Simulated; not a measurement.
# MnSe2 (model structure): convergence and level of theory in optics, part 2 of 2

How far do the settings move the optical read-outs of MnSe2 (model structure)? The cell was made here by substitution or stacking, whether or not such a phase is known.

DFT, PBE, plane-wave PAW, default files, scalar-relativistic, independent-particle optical response without local fields.

So far. Step 4 (Functional r2SCAN): The strongest peak goes from 2.89 to 3.35 eV, at 3.6 times the base run's time. Step 5 (Spin-orbit coupling): The strongest peak, at 2.89 eV before, now lies at 9.64 eV (another peak of like height takes the lead), at 8.7 times the base run's time.

### 7. Settings drawn wide

A setting or two is moved away from the usual value to see whether the spectrum cares.

Input file input.yaml:

```yaml
crystal:
  lattice:
    - [3.4736629149, -2.8e-09, 0.0]
    - [1.7368314598, 3.0082803271, 0.0]
    - [0.0, 0.0, 17.88]
  atoms:
    - { symbol: Se, position: [0.0, 0.0, 0.5804779033] }
    - { symbol: Se, position: [0.6666666667, 0.6666666667, 0.4195220967] }
    - { symbol: Mn, position: [0.3333333333, 0.3333333333, 0.5], spin: 4.0 }
magnetization:
  spin_polarized: true
kpoints:
  mp_grid: { grid: [12, 12, 1] }
scf:
  occupations: { method: fermi_dirac, width: 0.05 }
  convergence: { dr2_threshold: 1.0e-11 }
hamiltonian:
  xc: pbe
  pseudopotentials: { kind: paw }
output:
  optics:
    e_range: [0, 15]
    de: 0.05
    sigma: 0.05
    drude_damping: 0.05
    nscf_kmesh: { grid: [21, 21, 1] }
    bands: { spectra_wanted_up_to: 15 }
```

The run is started by

```sh
dft run input.yaml --threads 4 --pin off --max-ram 8192MiB --backend cpu --events-out ev --progress --plain --runs-dir out
```

It took 62 s on 4 threads of Intel Xeon Platinum 8175M at 2.50GHz (Skylake/Cascade Lake), shared host; peak memory 2.1 GiB.

Numbers from this step:

| Item | Value |
| --- | --- |
| magnetization | 2.819 μB |
| absolute magnetization | 3.213 μB |
| site moments | -0.06224, -0.06224, 2.803 μB |
| strongest absorbance peak | 2.894 eV |
| peak absorbance | 14.99 % |
| bands summed | 71 |
| spectra valid up to | 22.25 eV |
| program's estimate of the k-sum error in Im epsilon | 0.38 % |
| electrons in the f-sum | 18.41 |

The absorbance of the free sheet has structure finer than the step of the table below, so its rows give means over 0.5 eV, whole bins alone (the curve runs from 0.3 to 15 eV). Peaks (eV: height): base run 1.45: 12.1, 2.90: 15.0, 3.85: 11.4, 8.60: 11.5, 9.15: 12.2, 9.65: 14.6, 11.65: 11.5; settings drawn wide 1.45: 12.1, 2.90: 15.0, 3.85: 11.4, 8.60: 11.5, 9.15: 12.2, 9.65: 14.6, 11.65: 11.5.

The runs together. Table of absorbance of the free sheet by photon energy; means over each step:

| photon energy (eV) | base run (%) | settings drawn wide (%) |
| --- | --- | --- |
| 1.0 | 5.76 | 5.76 |
| 1.5 | 9.91 | 9.91 |
| 2.0 | 7.95 | 7.95 |
| 2.5 | 8.72 | 8.72 |
| 3.0 | 13.1 | 13.1 |
| 3.5 | 9.65 | 9.65 |
| 4.0 | 8.54 | 8.54 |
| 4.5 | 6.96 | 6.96 |
| 5.0 | 6.14 | 6.14 |
| 5.5 | 4.39 | 4.39 |
| 6.0 | 4.89 | 4.89 |
| 6.5 | 6.00 | 6.00 |
| 7.0 | 8.15 | 8.15 |
| 7.5 | 7.24 | 7.24 |
| 8.0 | 8.56 | 8.56 |
| 8.5 | 9.35 | 9.35 |
| 9.0 | 10.9 | 10.9 |
| 9.5 | 13.0 | 13.0 |
| 10.0 | 12.8 | 12.8 |
| 10.5 | 11.8 | 11.8 |
| 11.0 | 10.3 | 10.3 |
| 11.5 | 10.1 | 10.1 |
| 12.0 | 10.1 | 10.1 |
| 12.5 | 7.39 | 7.39 |
| 13.0 | 6.62 | 6.62 |
| 13.5 | 6.72 | 6.72 |
| 14.0 | 6.26 | 6.26 |
| 14.5 | 5.72 | 5.72 |

The strongest peak stays at 2.89 eV, at about the same cost.

### 8. Open boundary along the normal

Images of the sheet along the normal can still act on each other, so their distance or their coupling is changed.

input.yaml: that of step 7 with these lines changed.

```diff
@@ -9,2 +9,3 @@
     - { symbol: Mn, position: [0.3333333333, 0.3333333333, 0.5], spin: 4.0 }
+  periodic: [true, true, false]
 magnetization:
@@ -15,3 +16,2 @@
   occupations: { method: fermi_dirac, width: 0.05 }
-  convergence: { dr2_threshold: 1.0e-11 }
 hamiltonian:
```

The job ended after 2.3 min (4 threads; peak memory 3 GiB; 7.4 min of CPU time).

Read-outs, printed or worked out from the files:

* strongest absorbance peak: 9.630 eV
* peak absorbance: 15.03 %
* bands summed: 88
* spectra valid up to: 23.02 eV
* program's estimate of the k-sum error in Im epsilon: 0.39 %
* electrons in the f-sum: 18.49

The absorbance of the free sheet has structure finer than the step of the table below, so its rows give means over 0.25 eV, whole bins alone (the curve runs from 0.3 to 15 eV). Peaks (eV: height): base run 1.450: 12.1, 2.900: 15.0, 3.850: 11.4, 8.600: 11.5, 9.150: 12.2, 9.650: 14.6, 11.650: 11.5; open boundary along the normal 1.450: 12.1, 2.900: 15.0, 3.850: 11.4, 8.600: 11.8, 9.050: 12.0, 9.650: 15.0, 11.600: 11.3.

The runs together. Table of absorbance of the free sheet by photon energy; means over each step:

```csv
photon energy (eV),base run (%),open boundary along the normal (%)
0.50,4.70,4.70
0.75,5.73,5.73
1.00,5.62,5.62
1.25,7.27,7.27
1.50,11.1,11.1
1.75,8.56,8.56
2.00,7.86,7.86
2.25,8.65,8.65
2.50,7.74,7.74
2.75,12.0,12.0
3.00,13.4,13.4
3.25,11.1,11.1
3.50,9.66,9.66
3.75,9.50,9.50
4.00,8.20,8.19
4.25,7.49,7.49
4.50,6.74,6.74
4.75,6.28,6.29
5.00,5.82,5.83
5.25,6.48,6.48
5.50,4.10,4.09
5.75,3.86,3.83
6.00,5.11,5.08
6.25,5.54,5.49
6.50,5.73,5.75
6.75,7.82,7.84
7.00,8.06,8.17
7.25,7.39,7.57
7.50,7.29,7.29
7.75,7.35,7.20
8.00,8.99,8.73
8.25,8.23,7.92
8.50,9.43,9.63
8.75,10.3,10.8
9.00,10.9,11.1
9.25,11.3,10.4
9.50,13.5,13.7
9.75,13.3,14.0
10.00,12.7,12.8
10.25,12.8,12.3
10.50,11.9,12.1
10.75,10.6,10.1
11.00,10.3,10.4
11.25,9.73,10.0
11.50,9.82,9.75
11.75,10.9,10.9
12.00,9.92,9.67
12.25,9.34,9.18
12.50,7.00,7.63
12.75,6.75,6.90
13.00,6.59,6.85
13.25,6.63,6.44
13.50,6.73,6.18
13.75,6.57,6.45
14.00,6.27,6.17
14.25,5.91,6.40
14.50,5.80,5.77
14.75,5.31,5.37
```

The strongest peak, at 2.89 eV before, now lies at 9.63 eV (another peak of like height takes the lead), at 2.2 times the base run's time.

### 9. Cost and result

Missteps, static runs and runs along another axis are left out of this table.

Times are for 4 threads of Intel Xeon Platinum 8175M at 2.50GHz (Skylake/Cascade Lake), shared host. Results by setting:

```
no.                             run  strongest absorbance peak (eV)     time  memory (GiB)
  1                        spectrum                           2.894     63 s           2.1
  2               functional r2SCAN                           3.347  3.7 min           2.8
  3             spin-orbit coupling                           9.635  9.1 min           3.3
  4             settings drawn wide                           2.894     62 s           2.1
  5  open boundary along the normal                           9.630  2.3 min           3.0
```

### 10. Summary of results

```json
{
  "strongest absorbance peak": "2.89 eV",
  "peak absorbance": "15.0 %"
}
```

What this shows: In the base run the highest peak of the absorbance, the carriers’ rise at the lowest energies apart, is 15.0 % of normally incident light, at 2.89 eV (E ∥ x, up to 15 eV). The carriers' damping of 0.05 eV is typed, not computed; it shapes the response at the lowest energies. The magnetic state comes from one start and need not be the lowest. In the base run the cell is 17.9 Å high, and the in-plane polarisability is (ε − 1) times that height over 4π; a run in another cell uses its own height. The Fermi-Dirac width of 0.05 eV acts as an electron temperature of 580 K in the carriers' term.

[Logs are printed without paths, hosts, clocks, repeated set-up lines and the standing remarks that a program may print on its own settings, such as how far it seeks lower states.]

[Hosts, paths, dates, database ids (printed as entryN), source tags and the programs' standing remarks are cut or masked in the printed files.]
